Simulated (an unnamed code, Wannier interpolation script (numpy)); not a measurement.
**LuAs: Hall response under strain**

How sensitive is the Hall response of LuAs to the lattice?

Calculated with the unnamed code; LDA, plane waves, spinors with spin–orbit coupling; Wannier interpolation.

## 1. Set-up

Symmetry: Fm-3m, No. 225, cubic system. Conventional cell: a = 5.676 Å, b = 5.676 Å, c = 5.676 Å, α = 90.00°, β = 90.00°, γ = 90.00°. Lu has 6 As at 2.84 Å nearest. As has 6 Lu at 2.84 Å nearest. Farther neighbours are not listed.

The cell is taken from the Materials Project. The cell comes from a database of computed structures and need not be a phase that has been made.

## 2. The state with spin–orbit coupling, the unnamed code

A spin Hall current needs spin–orbit coupling here, so the states are spinors from the start. The run fixes the density and the energy scale for the windows of the Wannier step. A path through the zone is solved too, as a test for the model.

The input, input.yaml:

```yaml
crystal:
  lattice:
    - [0.0, 2.838190747, 2.838190747]
    - [2.838190747, 0.0, 2.838190747]
    - [2.838190747, 2.838190747, 0.0]
  atoms:
    - { symbol: Lu, position: [0.5, 0.5, 0.5] }
    - { symbol: As, position: [0.0, 0.0, 0.0] }
kpoints:
  mp_grid: { grid: [6, 6, 6] }
  band_path:
    path:
      - [0.0, 0.0, 0.0]
      - [0.5, 0.0, 0.5]
      - [0.625, 0.25, 0.625]
      - [0.375, 0.375, 0.75]
      - [0.0, 0.0, 0.0]
      - [0.5, 0.5, 0.5]
    npoints: 15
scf:
  occupations: { method: fermi_dirac, width: 0.05 }
  n_extra_bands: 20
  max_iter: 120
hamiltonian:
  xc: lda
magnetization:
  noncollinear: true
  spin_orbit: true
output:
  write_bands: true
  eigenvalues: true
checkpoint:
  write: ck
```

On the command line:

```sh
$ dft run input.yaml --threads 2 --pin off --max-ram 5120MiB --backend cpu --events-out ev --progress --plain --runs-dir out
```

Numbers of over 12 decimals in the logs are rounded to 6 here.

Output:

```text
scf.n_extra_bands = 20 over 40 filled bands (N_el = 40.0): the run solves 60 bands
Engine: dft, aarch64-unknown-linux-gnu
Pseudopotentials: kind: paw_fr
Pseudopotential: Lu, paw_fr, valence charge 25, recommended cutoff 420 eV (normal), Lu.paw#standard-fr
Pseudopotential: As, paw_fr, valence charge 15, recommended cutoff 420 eV (normal), As.paw#standard-fr
Functional definition: SPW92
[...]
k-point 0: bands = [... 36 lower, 13.9903, 13.9903, 13.9903, 13.9903, 14.5487, 14.5487, 14.5487, 14.5487, ... 16 higher]
  k-point 1: bands = [... 36 lower, 12.5324, 12.5324, 12.6559, 12.6559, 14.9957, 14.9957, 15.1584, 15.1584, ... 16 higher]
  k-point 2: bands = [... 36 lower, 11.4223, 11.4223, 11.5140, 11.5140, 15.6189, 15.6189, 16.3056, 16.3056, ... 16 higher]
  k-point 15: bands = [... 36 lower, 10.7811, 10.7811, 10.9738, 10.9738, 14.8425, 14.8425, 16.3905, 16.3905, ... 16 higher]
[key lines of the parts left out:]
SCF converged after 11 iterations
Magnetization: |M| = 0.0000 μB,  M = (+0.0000, +0.0000, +0.0000) μB
Free energy (F): -19286.111596 eV
Fermi energy:    13.001457 eV
```

Wall time 35 s (2 threads of Arm Neoverse N1, shared host); peak memory 0.54 GiB.

Read from the output:

```
Fermi energy : 13.00 eV
```

The run, held to time reversal, converged; its Fermi energy lies at 13.00 eV on this program's zero.

## 3. Wannier functions

The dense sums are done on a tight-binding model made from this coarse mesh. The frozen window covers the Fermi energy, where the model has to be best; the outer window reaches high to give the trial orbitals states to project on.

Trial orbitals: Lu 6s, Lu 6p, Lu 5d, Lu 4f, As 4s and As 4p (40 spinor functions). The windows are counted from the Fermi energy of the run before: outer to 30.9 eV above it, frozen to 3.0 eV.

input.yaml, the sections that differ from step 2:

```yaml
kpoints:
  mp_grid: { grid: [6, 6, 6] }
checkpoint:
  read: ck
output:
  wannier:
    kmesh: [4, 4, 4]
    projections:
      - { species: Lu, l: s, shell: 6 }
      - { species: Lu, l: p, shell: 6 }
      - { species: Lu, l: d, shell: 5 }
      - { species: Lu, l: f, shell: 4 }
      - { species: As, l: s, shell: 4 }
      - { species: As, l: p, shell: 4 }
    seedname: w
    disentanglement:
      window: [1.43, 43.89]
      frozen_window: [1.43, 16.0]
      conv_tol: 1.0e-07
      mix: 1.0
    minimise: true
    conv_tol: 1.0e-05
    max_iter: 1500
    write_tb: true
# crystal, scf, hamiltonian, magnetization: as in step 2
```

Output:

```text
Lu: projections on atomic orbitals take those of the free atom [Kr 4d10] 4f14 5s2 5p6 5d1 6s2, of charge +0.00 (hamiltonian.pseudopotentials.projection_atoms); the dataset's partial waves leave at most 6.8e-7 of an orbital's norm unspanned inside its sphere
[...]
WARN: <dir> 1210 periodic images of 1192 elements of H(R) lie 4.88e-4 to 1.95e-3 Å beyond their element's nearest image, near the 9.77e-4 Å window within which an element is shared among its images; whether they share it moves the interpolated H(k) by 7.3e-2 eV (Frobenius norm, root mean square over the Brillouin zone); at the model's own mesh points H(k) does not change
[key lines of the parts left out:]
SCF converged after 2 iterations
Magnetization: |M| = 0.0000 μB,  M = (+0.0000, +0.0000, +0.0000) μB
Free energy (F): -19286.111596 eV
Fermi energy:    13.001457 eV
```

Wall time 86 s (2 threads); peak memory 0.86 GiB.

This step gave:

| Item | Value |
| --- | --- |
| gauge-invariant spread | 29.74 Å² |
| total spread | 37.22 Å² |
| line searches of the spread | 129 |
| subspace iterations | 47 |
| mean miss of frozen states between mesh points | 0.01948 eV |

## 4. Sums over the zone

The spin Berry curvature peaks sharply where spin–orbit coupling splits states near the Fermi energy, so the sum is repeated on finer meshes, and a temperature smooths the occupation step.

A script picks the subspace from the projections, lowers the spread by a short descent, and takes spin and orbital operators from the orthonormalised projections. Pairs of states closer than 0.02 eV are damped in the spin and orbital sums (the key broadening serves the optics alone). Meshes are rounded to multiples of the Wannier mesh, and the results are averaged over the point group, which imposes its zeros and equalities. The tops of the windows are set anew from the energies on the Wannier mesh. 

The input, berry.in:

```
seed = w
model = projections
fermi_energy = 13.00146
temperature = 300
threads = 2
electrons = 22
meshes = 20 20 20  44 44 44  64 64 64
reduce_mesh = true
outer_window = 1.43 43.80
frozen_window = 1.43 16.00
subspace_iterations = 15
spread_steps = 150
start = atomic
broadening = 0.2
bands_file = bands.tsv
path = 0 0 0  0.5 0 0.5  0.625 0.25 0.625  0.375 0.375 0.75  0 0 0  0.5 0.5 0.5
check_window = 1.5
```

On the command line:

```sh
$ python berry.py berry.in
```

Output:

```text
Wannier interpolation of Berry-phase quantities

 bands 94, functions 40, k-points 64 (4 4 4), neighbours 8
 states in the outer window: 70 to 74; frozen: 22 to 32
 subspace: Omega_I = 29.2787 A^2 after 15 iterations; least singular value of the projections 1.19e-01; spread descent 24 steps; share on the trial orbitals 0.9887
 total spread 51.0743 A^2
   n      centre (A)                     spread (A^2)
   1    2.8382    2.8382    2.8382     2.4393
   2    2.8382    2.8382    2.8382     2.4393
   3    2.8382    2.8382    2.8382     2.6760
   4    2.8382    2.8382    2.8382     2.6760
   5    2.8382    2.8382    2.8382     2.6760
   6    2.8382    2.8382    2.8382     2.6760
[...]
sums are averaged over 96 operations of the point group (48 with time reversal)
 Fermi level of the model for 22 electrons at 300 K: 13.1592 eV (+158 meV from the typed one)

 bands on the path within 1.5 eV of the Fermi level: miss against the run's own, r.m.s. 45.5 meV, largest 240 meV (546 levels)
 model ready after 21 s

 anomalous Hall conductivity at the Fermi level (S/cm)
   mesh            T = 0: yz          zx          xy    |  T: yz          zx          xy       seconds   points summed
   20   20   20          0.0         0.0         0.0  |         0.0         0.0         0.0      28.2      8000
   44   44   44          0.0         0.0         0.0  |         0.0         0.0         0.0      13.0      3584
   64   64   64          0.0         0.0         0.0  |         0.0         0.0         0.0      33.7      9280
 mesh 20 20 20: spin Hall z:xy x:yz y:zx      43.8      43.8      43.8; orbital    -552.7    -552.7    -552.7; Nernst   0.000   0.000   0.000
 mesh 44 44 44: spin Hall z:xy x:yz y:zx      42.8      42.8      42.8; orbital    -558.7    -558.7    -558.7; Nernst   0.000   0.000   0.000
 mesh 64 64 64: spin Hall z:xy x:yz y:zx      40.7      40.7      40.7; orbital    -558.4    -558.4    -558.4; Nernst   0.000   0.000   0.000
 largest part removed by the averaging on the shifted mesh 20 20 20 (noise of model and mesh): ahc 0, shc 3, ohc 8

 at the Fermi level, T = 300 K: states below 22.000, density of states 0.234 /eV a cell
[...]
plasma energies xx yy zz (eV):    2.700    2.700    2.700
[...]
spin Hall conductivity ((hbar/e) S/cm); rows current, columns field
   x         0.0        0.0        0.0
             0.0        0.0       40.7
             0.0      -40.7        0.0
   y         0.0        0.0      -40.7
             0.0        0.0        0.0
            40.7        0.0        0.0
   z         0.0       40.7        0.0
           -40.7        0.0        0.0
             0.0        0.0        0.0
 orbital (atom-centred) Hall conductivity ((hbar/e) S/cm); rows current, columns field
   x         0.0        0.0        0.0
             0.0        0.0     -558.4
             0.0      558.4        0.0
   y         0.0        0.0      558.4
             0.0        0.0        0.0
          -558.4        0.0        0.0
   z         0.0     -558.4        0.0
           558.4        0.0        0.0
             0.0        0.0        0.0
[...]
done after 96 s
```

Run time: 96 s. Hardware: 2 threads; peak memory 0.43 GiB.

Counting electrons on the dense mesh moves the Fermi energy by +158 meV from the typed one; the mesh and smearing of the self-consistent run and the miss of the model all enter. All sums of the script use the moved value.

The model follows the run's bands within 1.5 eV of the Fermi energy to 45 meV r.m.s. and 240 meV at worst, inside the 50 and 400 meV that were set as limits.

On the meshes from coarse to fine the spin Hall component z:xy at 300 K reads 44, 43 and 41 (hbar/e) S/cm. The last step changes it by about 5 %.

T = 300 K, mesh [64, 64, 64]. Spin Hall conductivity, z:xy = x:yz = y:zx against shift of the Fermi energy, zero at the neutral filling:

shift of the Fermi energy (eV), spin Hall conductivity, z:xy = x:yz = y:zx ((hbar/e) S/cm) and a bar from the least value:
```
    -1.50         88 ##############################
    -1.40         64 ##########################
    -1.35         50 ########################
    -1.25         14 ###################
    -1.20         -9 ###############
    -1.10        -64 #######
    -1.00       -107 #
    -0.95       -113 
    -0.85       -101 ##
    -0.75        -60 ########
    -0.70        -26 #############
    -0.60         68 ###########################
    -0.55         91 ##############################
    -0.45         60 #########################
    -0.35         46 #######################
    -0.30         44 #######################
    -0.20         43 #######################
    -0.10         44 #######################
    -0.05         42 #######################
     0.00         41 #######################
     0.05         38 ######################
     0.10         34 ######################
     0.20         24 ####################
     0.30          9 ##################
     0.35          3 #################
     0.45        -13 ###############
     0.55        -24 #############
     0.60        -30 ############
     0.70        -38 ###########
     0.75        -46 ##########
     0.85        -55 ########
     0.95        -58 ########
     1.00        -59 ########
     1.10        -61 ########
     1.20        -64 #######
     1.25        -66 #######
     1.35        -70 ######
     1.40        -71 ######
     1.50        -80 #####
```

## 5. The state with spin–orbit coupling, the unnamed code

The cell is changed (axial strain +0.080, counted from the unstrained cell), and the chain is run anew.

The cell differs from the one that the last finished run ended in (a 4.014 → 4.105 Å, b 4.014 → 4.105 Å, c 4.014 → 3.862 Å, α 60.0 → 61.9°, β 60.0 → 61.9°, γ 60.0 → 56.1°).

input.yaml, the sections that differ from step 3:

```yaml
crystal:
  lattice:
    - [0.0, 2.73105032, 3.06524601]
    - [2.73105032, 0.0, 3.06524601]
    - [2.73105032, 2.73105032, 0.0]
  atoms:
    - { symbol: Lu, position: [0.5, 0.5, 0.5] }
    - { symbol: As, position: [0.0, 0.0, 0.0] }
kpoints:
  mp_grid: { grid: [7, 7, 7] }
  band_path:
    path:
      - [0.0, 0.0, 0.0]
      - [0.0, 0.5, 0.5]
      - [0.25, 0.75, 0.5]
      - [0.0, 0.5, 0.0]
      - [0.0, 0.0, 0.0]
      - [0.5, 0.5, 0.0]
    npoints: 15
output:
  write_bands: true
  eigenvalues: true
checkpoint:
  write: ck
# scf, hamiltonian, magnetization: as in step 3
```

On the command line:

```sh
$ dft run input.yaml --threads 2 --pin off --max-ram 5120MiB --backend cpu --events-out ev --progress --plain --runs-dir out
```

Output:

```text
[...]
Crystal: 2 atoms, lattice volume = 45.725 Å³
Basis set: ecut = 420 eV, 919 PW (Γ)
Bands: 60, of which v1, the nominal top of the filled ones, is band 40 counted from 1 (39 counted from 0)
Symmetry: 16 space group operations + 16 with time reversal
[...]
k-points: 40 of 343
Projection manifold: j_resolved (fully-relativistic pseudo-atomic orbitals)
[...]
k-point 0: bands = [... 36 lower, 13.8892, 13.8892, 14.0244, 14.0244, 14.1318, 14.1318, 14.4904, 14.4904, ... 16 higher]
  k-point 1: bands = [... 36 lower, 12.6140, 12.6140, 12.9224, 12.9224, 14.7878, 14.7878, 14.9593, 14.9593, ... 16 higher]
  k-point 2: bands = [... 36 lower, 11.5496, 11.5496, 11.7809, 11.7809, 15.3199, 15.3199, 15.8635, 15.8635, ... 16 higher]
  k-point 39: bands = [... 36 lower, 11.1800, 11.1800, 12.3369, 12.3369, 13.7678, 13.7678, 16.9301, 16.9301, ... 16 higher]
[key lines of the parts left out:]
SCF converged after 10 iterations
Magnetization: |M| = 0.0000 μB,  M = (+0.0000, +0.0000, +0.0000) μB
Free energy (F): -19285.952603 eV
Fermi energy:    13.159671 eV
```

It took 48 s on 2 threads; peak memory 0.6 GiB; 94 s of CPU time.

Numbers from this step:

```yaml
fermi_energy: 13.16 eV
```

The run, held to time reversal, converged; its Fermi energy lies at 13.16 eV on this program's zero.

## 6. Overlaps and projections

The Wannier step is made anew for this run.

Trial orbitals: Lu 6s, Lu 6p, Lu 5d, Lu 4f, As 4s and As 4p (40 spinor functions). The windows are counted from the Fermi energy of the run before: outer to 30.9 eV above it, frozen to 3.0 eV.

input.yaml, the sections that differ from step 5:

```yaml
kpoints:
  mp_grid: { grid: [7, 7, 7] }
checkpoint:
  read: ck
output:
  wannier:
    kmesh: [4, 4, 4]
    projections:
      - { species: Lu, l: s, shell: 6 }
      - { species: Lu, l: p, shell: 6 }
      - { species: Lu, l: d, shell: 5 }
      - { species: Lu, l: f, shell: 4 }
      - { species: As, l: s, shell: 4 }
      - { species: As, l: p, shell: 4 }
    seedname: w
    disentanglement: { window: [1.38, 44.04], frozen_window: [1.38, 16.16] }
# crystal, scf, hamiltonian, magnetization: as in step 5
```

Output:

```text
[...]
Crystal: 2 atoms, lattice volume = 45.725 Å³
Basis set: ecut = 420 eV, 919 PW (Γ)
Bands: 60, of which v1, the nominal top of the filled ones, is band 40 counted from 1 (39 counted from 0)
Symmetry: 16 space group operations + 16 with time reversal
[...]
k-points: 40 of 343
Projection manifold: j_resolved (fully-relativistic pseudo-atomic orbitals)
[...]
k-point 0: bands = [... 36 lower, 13.8892, 13.8892, 14.0244, 14.0244, 14.1318, 14.1318, 14.4904, 14.4904, ... 16 higher]
  k-point 1: bands = [... 36 lower, 12.6140, 12.6140, 12.9224, 12.9224, 14.7878, 14.7878, 14.9593, 14.9593, ... 16 higher]
  k-point 2: bands = [... 36 lower, 11.5496, 11.5496, 11.7809, 11.7809, 15.3199, 15.3199, 15.8635, 15.8635, ... 16 higher]
  k-point 39: bands = [... 36 lower, 11.1800, 11.1800, 12.3369, 12.3369, 13.7678, 13.7678, 16.9301, 16.9301, ... 16 higher]
[key lines of the parts left out:]
SCF converged after 2 iterations
Magnetization: |M| = 0.0000 μB,  M = (+0.0000, +0.0000, +0.0000) μB
Free energy (F): -19285.952603 eV
Fermi energy:    13.159679 eV
```

It took 99 s on 2 threads; peak memory 0.92 GiB.

The run wrote the overlaps, projections and energies for the next step.

## 7. Berry-phase sums

The script again builds its own model from the overlaps and sums it.

The input, berry.in:

```
seed = w
model = projections
fermi_energy = 13.15967
temperature = 300
threads = 2
electrons = 22
meshes = 16 16 16  32 32 32  48 48 48
reduce_mesh = true
outer_window = 1.38 43.43
frozen_window = 1.38 16.16
subspace_iterations = 15
spread_steps = 150
start = atomic
l_leaves_out = 2  # p shells of the metals
broadening = 0.1
bands_file = bands.tsv
path = 0 0 0  0 0.5 0.5  0.25 0.75 0.5  0 0.5 -0  0 0 0  0.5 0.5 0
check_window = 1.5
```

On the command line:

```sh
$ python berry.py berry.in
```

Output:

```text
Wannier interpolation of Berry-phase quantities

 bands 96, functions 40, k-points 64 (4 4 4), neighbours 10
 states in the outer window: 68 to 76; frozen: 22 to 32
 subspace: Omega_I = 29.7000 A^2 after 15 iterations; least singular value of the projections 1.07e-01; spread descent 46 steps; share on the trial orbitals 0.9893
 total spread 51.6754 A^2
   n      centre (A)                     spread (A^2)
   1    2.7311    2.7311    3.0659     2.4975
   2    2.7310    2.7310    3.0650     2.4975
   3    2.7310    2.7311    3.0646     2.7101
   4    2.7311    2.7311    3.0655     2.7101
   5    2.7310    2.7311    3.0652     2.7130
   6    2.7311    2.7311    3.0652     2.7130
[...]
sums are averaged over 32 operations of the point group (16 with time reversal)
 Fermi level of the model for 22 electrons at 300 K: 13.1856 eV (+26 meV from the typed one)

 bands on the path within 1.5 eV of the Fermi level: miss against the run's own, r.m.s. 43.0 meV, largest 242 meV (606 levels)
 model ready after 29 s

 anomalous Hall conductivity at the Fermi level (S/cm)
   mesh            T = 0: yz          zx          xy    |  T: yz          zx          xy       seconds   points summed
   16   16   16          0.0         0.0         0.0  |         0.0         0.0         0.0      15.0      4096
   32   32   32          0.0         0.0         0.0  |         0.0         0.0         0.0      14.0      3776
   48   48   48          0.0         0.0         0.0  |         0.0         0.0         0.0      37.7     10432
 mesh 16 16 16: spin Hall z:xy x:yz y:zx    -257.9      79.6      23.4; orbital    -253.4    -300.4    -165.3; Nernst   0.000   0.000   0.000
 mesh 32 32 32: spin Hall z:xy x:yz y:zx    -313.0      56.4      -4.6; orbital    -236.3    -300.6    -168.8; Nernst   0.000   0.000   0.000
 mesh 48 48 48: spin Hall z:xy x:yz y:zx    -297.4      70.6       8.2; orbital    -240.3    -296.8    -165.1; Nernst   0.000   0.000   0.000
 largest part removed by the averaging on the shifted mesh 16 16 16 (noise of model and mesh): ahc 0, shc 13, ohc 118

 at the Fermi level, T = 300 K: states below 22.000, density of states 0.241 /eV a cell
[...]
plasma energies xx yy zz (eV):    2.839    2.839    2.244
[...]
spin Hall conductivity ((hbar/e) S/cm); rows current, columns field
   x         0.0        0.0        0.0
             0.0        0.0       70.6
             0.0       -8.2        0.0
   y         0.0        0.0      -70.6
             0.0        0.0        0.0
             8.2        0.0        0.0
   z         0.0     -297.4        0.0
           297.4        0.0        0.0
             0.0        0.0        0.0
 orbital (atom-centred) Hall conductivity ((hbar/e) S/cm); rows current, columns field
   x         0.0        0.0        0.0
             0.0        0.0     -296.8
             0.0      165.1        0.0
   y         0.0        0.0      296.8
             0.0        0.0        0.0
          -165.1        0.0        0.0
   z         0.0     -240.3        0.0
           240.3        0.0        0.0
             0.0        0.0        0.0
[...]
done after 95 s
```

Elapsed: 96 s, on 2 threads; peak memory 0.49 GiB; 2.8 min of CPU time.

Counting electrons on the dense mesh moves the Fermi energy by +26 meV from the typed one; the mesh and smearing of the self-consistent run and the miss of the model all enter. All sums of the script use the moved value.

The model follows the run's bands within 1.5 eV of the Fermi energy to 43 meV r.m.s. and 242 meV at worst, inside the 50 and 400 meV that were set as limits.

On the meshes from coarse to fine the spin Hall component z:xy at 300 K reads -258, -313 and -297 (hbar/e) S/cm. The last step changes it by about 5 %.

[end of part 1 of 2]

[Logs and program files are shortened in this print: banners, set-up blocks, solver, clock and traceback lines can be left out without a mark of their own.]

[Logs are printed without paths, hosts, clocks, repeated set-up lines and the standing remarks that a program may print on its own settings, such as how far it seeks lower states.]

[Hosts, paths, dates, database ids (printed as entryN), source tags and the programs' standing remarks are cut or masked in the printed files.]

[Where a cell is said to come from a database of computed structures, the database is the Materials Project.]

[Lattice constants of own cells that a recipe calls measured were typed without a cited source.]
